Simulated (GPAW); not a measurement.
# RPA correlation energy of layered SnSe₂ in the limit of infinite response cutoff

## What is wanted

SnSe₂ in the space group P-3m1 is a stack of covalently bonded layers held together largely by dispersion forces. The random-phase approximation (RPA) describes these forces from first principles, so it is a natural choice for interlayer binding or the relative energy of stackings. Its correlation energy, however, converges slowly with the cutoff E_c of the plane waves that carry the density response. Four computed energies are extrapolated here to infinite cutoff, and a fifth, at a higher cutoff, is withheld as a test. The slope of the extrapolation is then read as a statement about the electron density.

## The law for the missing energy

In Hartree units, with χ₀ the response of independent electrons and v the Coulomb interaction, the RPA correlation energy is

E = (1/2π) ∫₀^∞ dω Tr[ln(1 − χ₀v) + χ₀v]

At large momentum transfer q the product χ₀v is small. The first approximation keeps only the leading term of the logarithm, the second-order ring:

E⁽²⁾ = −(1/4π) ∫₀^∞ dω Tr[(χ₀v)²]

The second approximation treats the electrons as initially at rest, so that taking up momentum q costs each one ε = q²/2. For a uniform gas of density n,

χ₀(q, iω) = −2nε/(ω² + ε²)

Since ∫₀^∞ dω/(ω² + ε²)² = π/(4ε³), the frequency integral is

∫₀^∞ dω χ₀² = πn²/ε = 2πn²/q²

With v = 4π/q², the part beyond the cutoff q_c in a volume V is

ΔE = −(V/2) n² ∫ d³q/(2π)³ (4π/q²)²/q²

= −(V/2) n² × 8 ∫ dq/q⁴, with q from q_c to ∞

= −(4/3) n²V/q_c³

The computed energy lacks this negative part. With q_c² = 2E_c,

E(E_c) = E_∞ + A E_c^(−3/2), A = (4/3) n²V/2^(3/2)

In a crystal, χ₀ also couples plane waves that differ by a reciprocal lattice vector K, in proportion to the Fourier component n_K of the density. The trace then contains Σ|n_K|², which by Parseval's theorem is the cell average of n(r)². This third approximation requires the density to vary little over a distance 1/q_c.

## Data and fit

The starting structure, determined by diffraction, came from the Crystallography Open Database.

| quantity | symbol | value | unit | origin |
| --- | --- | --- | --- | --- |
| response cutoff of the withheld run | E_c^* | 300 | eV | setting of the series |
| volume of the cell | V | 77.18 | Å³ | from the cell |
| next to highest fitted cutoff | E(c,1) | 240 | eV | setting of the series |
| highest fitted cutoff | E(c,2) | 270 | eV | setting of the series |
| energy there (from the table) | E_1 | −26.288 | eV | computed [1] |
| energy there (from the table) | E_2 | −26.518 | eV | computed [1] |
| valence electrons in the cell | N_e | 26 | – | computed [2] |

[1] Computed: GPAW 26.7.0, EXX+RPA on PBE, plane waves, PAW.

[2] Computed: GPAW 26.7.0, DFT, PBE, plane waves, PAW.

Constants: E_h = 27.211 eV; a_B = 0.52918 Å.

With X = 10⁴ (E_c/eV)^(−3/2), the law is a straight line whose intercept is E_∞. The least-squares sums are as follows.

Fitted runs; u = X less its mean, w = E less its mean; the sums of the last two columns are S_xx and S_xy (computed: GPAW 26.7.0, EXX+RPA on PBE, plane waves, PAW):

| E_c (eV) | X | E (eV) | u | w | u² | u·w |
| --- | --- | --- | --- | --- | --- | --- |
| 180.0 | 4.1409 | −25.567 | 1.04828 | 0.5245 | 1.0989 | 0.5498 |
| 210.0 | 3.2860 | −25.993 | 0.19338 | 0.0985 | 0.0374 | 0.0190 |
| 240.0 | 2.6896 | −26.288 | −0.40302 | −0.1965 | 0.1624 | 0.0792 |
| 270.0 | 2.2540 | −26.518 | −0.83862 | −0.4265 | 0.7033 | 0.3577 |
| sum | 12.3705 | −104.366 |  |  | 2.0020 | 1.0057 |
| mean | 3.09262 | −26.0915 |  |  |  |  |

The slope and intercept are

b = S_xy/S_xx = 1.0057 eV/2.0020 = 0.5023 eV

E_∞ = Ȳ − bX̄ = −26.0915 eV − 0.5023 eV × 3.09262 = −27.6449 eV

Residuals of the line, E less (intercept + slope × X) (arithmetic):

| X | E | line | residual |
| --- | --- | --- | --- |
| 4.1409 | −25.567 | −25.5649 | −0.0021 |
| 3.2860 | −25.993 | −25.9943 | 0.0013 |
| 2.6896 | −26.288 | −26.2939 | 0.0059 |
| 2.2540 | −26.518 | −26.5127 | −0.0053 |

Four rows and two fitted parameters leave two degrees of freedom for the scatter:

s = √{[(−0.0021)² + 0.0013² + 0.0059² + (−0.0053)²]/2} eV = 0.0059 eV

The end rows lie below the line and the middle rows above it, but this isn't a clean curve. A smooth bend would displace the 210 eV row, near the middle of the X range, more than the 240 eV row, and the table shows the opposite. Shells of plane waves entering in steps are a plausible cause.

## Prediction for the withheld run

At 300 eV,

X∗ = 10⁴ × 300^(−3/2) = 1.925

E∗ = −27.6449 eV + 0.5023 eV × 1.925 = −26.678 eV

The standard error of this prediction is

σ_pred = s √[1 + 1/4 + (X∗ − X̄)²/S_xx]

= 0.0059 eV × √[1 + 1/4 + (−1.168)²/2.0020] = 0.0082 eV

The runs are deterministic, so this is a yardstick for misfit and numerical noise, not a probability. The energy still missing at 300 eV, according to the line, is

E∗ − E_∞ = 0.5023 eV × 1.925 = 0.967 eV

## A rival exponent

A slower law, E_∞ + B/E_c, drawn through the two highest fitted rows gives

B = (−26.288 + 26.518) eV/(1/240 − 1/270) eV⁻¹ = 0.2300/(4.630×10⁻⁴) eV² = 496.8 eV²

Its prediction at 300 eV and its limit are

E∗(1/E) = −26.518 eV − 496.8 × (1/270 − 1/300) eV = −26.702 eV

E_∞(1/E) = −26.518 eV − (496.8/270) eV = −28.36 eV

## The slope of a uniform gas

Spreading the 26 valence electrons evenly over the cell gives n = N_e/V. The volume is 77.18/0.52918³ = 520.8 bohr³. A has the dimension energy^(5/2), hence the factor E_h^(5/2); the factor 10⁻⁴ belongs to the definition of X:

b_unif = (4/3) × (26²/520.8) × 2^(−3/2) × 27.211^(5/2) × 10⁻⁴ eV = 0.236 eV

| step | symbol | value | unit |
| --- | --- | --- | --- |
| slope in X | b | 0.5023 | eV |
| complete-basis limit, the intercept | E_∞ | −27.6449 | eV |
| scatter about the line | s | 0.0059 | eV |
| X at the withheld cutoff | X^* | 1.925 | – |
| predicted correlation energy | E^* | −26.678 | eV |
| standard error of a prediction at the withheld row | σ_pred | 0.0082 | eV |
| energy still missing at that cutoff | E^*-E_∞ | 0.967 | eV |
| slope of the 1/E_c rival through the two highest fitted rows | B | 496.8 | eV² |
| its prediction at the withheld cutoff | E^*_1/E | −26.702 | eV |
| its limit | E(∞,1/E) | −28.36 | eV |
| slope in X that a uniform gas of the mean valence density would give | b_unif | 0.236 | eV |

| quantity | model | reference value | unit | model less reference |
| --- | --- | --- | --- | --- |
| correlation energy at the withheld cutoff, E^(−3/2) line | −26.678 | −26.685 (a) | eV | +0.0070 |
| the same, 1/E_c rival | −26.702 | −26.685 (a) | eV | −0.017 |
| slope of a uniform gas, against the fitted slope | 0.236 | 0.502 (b) | eV | −0.266 (−53 %) |
| limit, against the program's own line through the four highest cutoffs, the withheld one included | −27.6449 | −27.66 (c) | eV | +0.015 |

(a) Full calculation of the withheld cutoff, by GPAW 26.7.0, EXX+RPA on PBE, plane waves, PAW.

(b) The fit above.

(c) Full calculation, as in [1].

## The answer and its doubt

The E_c^(−3/2) law gives a limit of −27.64 eV per cell. Its prediction for 300 eV agrees with the full RPA calculation within the standard error. The rival misses by more, and not because it rests on two rows only: a least-squares line in 1/E_c through all four fitted rows misses by more still. The E_c^(−3/2) law, drawn through just the two highest fitted rows, gives −26.518 − 0.2300 × (2.2540 − 1.925)/(2.6896 − 2.2540) = −26.692 eV and again comes closer than the rival.

This test says little about the limit. As tabulated, the two laws differ by 0.024 eV at 300 eV but by about 0.72 eV at infinite cutoff. The exponent has to come from the derivation, and the derivation holds only once the cutoff is high enough for every electron included. The program's own line, which takes in the 300 eV row and drops the 180 eV row, moves the limit by only about 0.02 eV (the +0.015 eV in the table starts from a rounded reference); that shows stability under the same law, not its correctness.

The slope shows where the law is strained. Taken literally, the ratio 0.502/0.236 = 2.13 is the mean of n² divided by the square of the mean density. The density is indeed uneven, but this ratio is probably too small. The count of 26 electrons includes the ten 4d electrons of tin. Roughly eight of them sit within about 1.5 bohr of the nucleus, in a volume of about 14 bohr³. For a given charge in a given volume, ∫n² d³r is smallest when the charge is spread evenly, so these electrons alone contribute at least 8²/14, or between 4 and 5 bohr⁻³. The fitted slope corresponds to slightly less than 3 bohr⁻³ for the whole cell.

The 4d electrons also have kinetic energies of the order of 100 eV, so treating them as at rest is poor at these cutoffs. In the second-order ring, motion alone enlarges the slope at low cutoffs, because the average of an inverse energy cost exceeds the inverse of the average cost; by itself it would make the slope fall towards its final value. The fitted slope nevertheless lies below the bound set by the 4d density. It should therefore rise at higher cutoffs, which would put the true limit below the intercept. Each 10 % added to the average slope between 300 eV and infinity lowers the limit by about 0.1 eV. A doubt of several tenths of an eV from the cutoff, mainly towards lower energy, is a rough estimate, since the series doesn't show how soon the slope rises. The error of the coarse k mesh comes on top and isn't estimated here. Because the number of bands rises with the cutoff, the slope also reflects that second truncation, and its reading as a density remains rough.

## What would do better

The most direct improvement is to extend the series to response cutoffs of 500 eV and more, with the wave-function cutoff and the number of bands raised to match. A cheaper check is to integrate n² over the cell, using the full valence density near the nuclei; this gives the asymptotic slope without a fit. The absolute energy also needs a denser k mesh: all rows share one coarse mesh, and an error common to them doesn't show in the fit.

## Use in a design or an experiment

To estimate the work of separating the layers, the extrapolated correlation energy is added to the exact-exchange total energy, and the bulk is compared with isolated layers treated in the same way. For layered compounds of this kind the difference is roughly a few tenths of an eV per cell, so a useful result needs an error near 0.02 eV. The absolute limit found here can't meet that. The difference can do so only if the missing 0.967 eV cancels between the two structures to about 2 % and the k-mesh error of the difference is small as well. The first condition is plausible because the compact 4d shells hardly change when the layers part, but it should be checked by extrapolating the difference itself at matched cutoffs. The second has to be checked with denser meshes for both structures.

Wall times in the study that this comes from, which may hold more runs than are used here (GPAW, PBE, SnSe2, 3 atoms, cutoff 450 eV), all on 4 MPI ranks of Arm Neoverse V1, shared host:

| run | k-mesh | runs | wall time |
| --- | --- | --- | --- |
| SCF | 6×6×4 | 5 | 6 to 6.3 s each |
| whole script | 3×3×2 | 1 | 8.8 min |
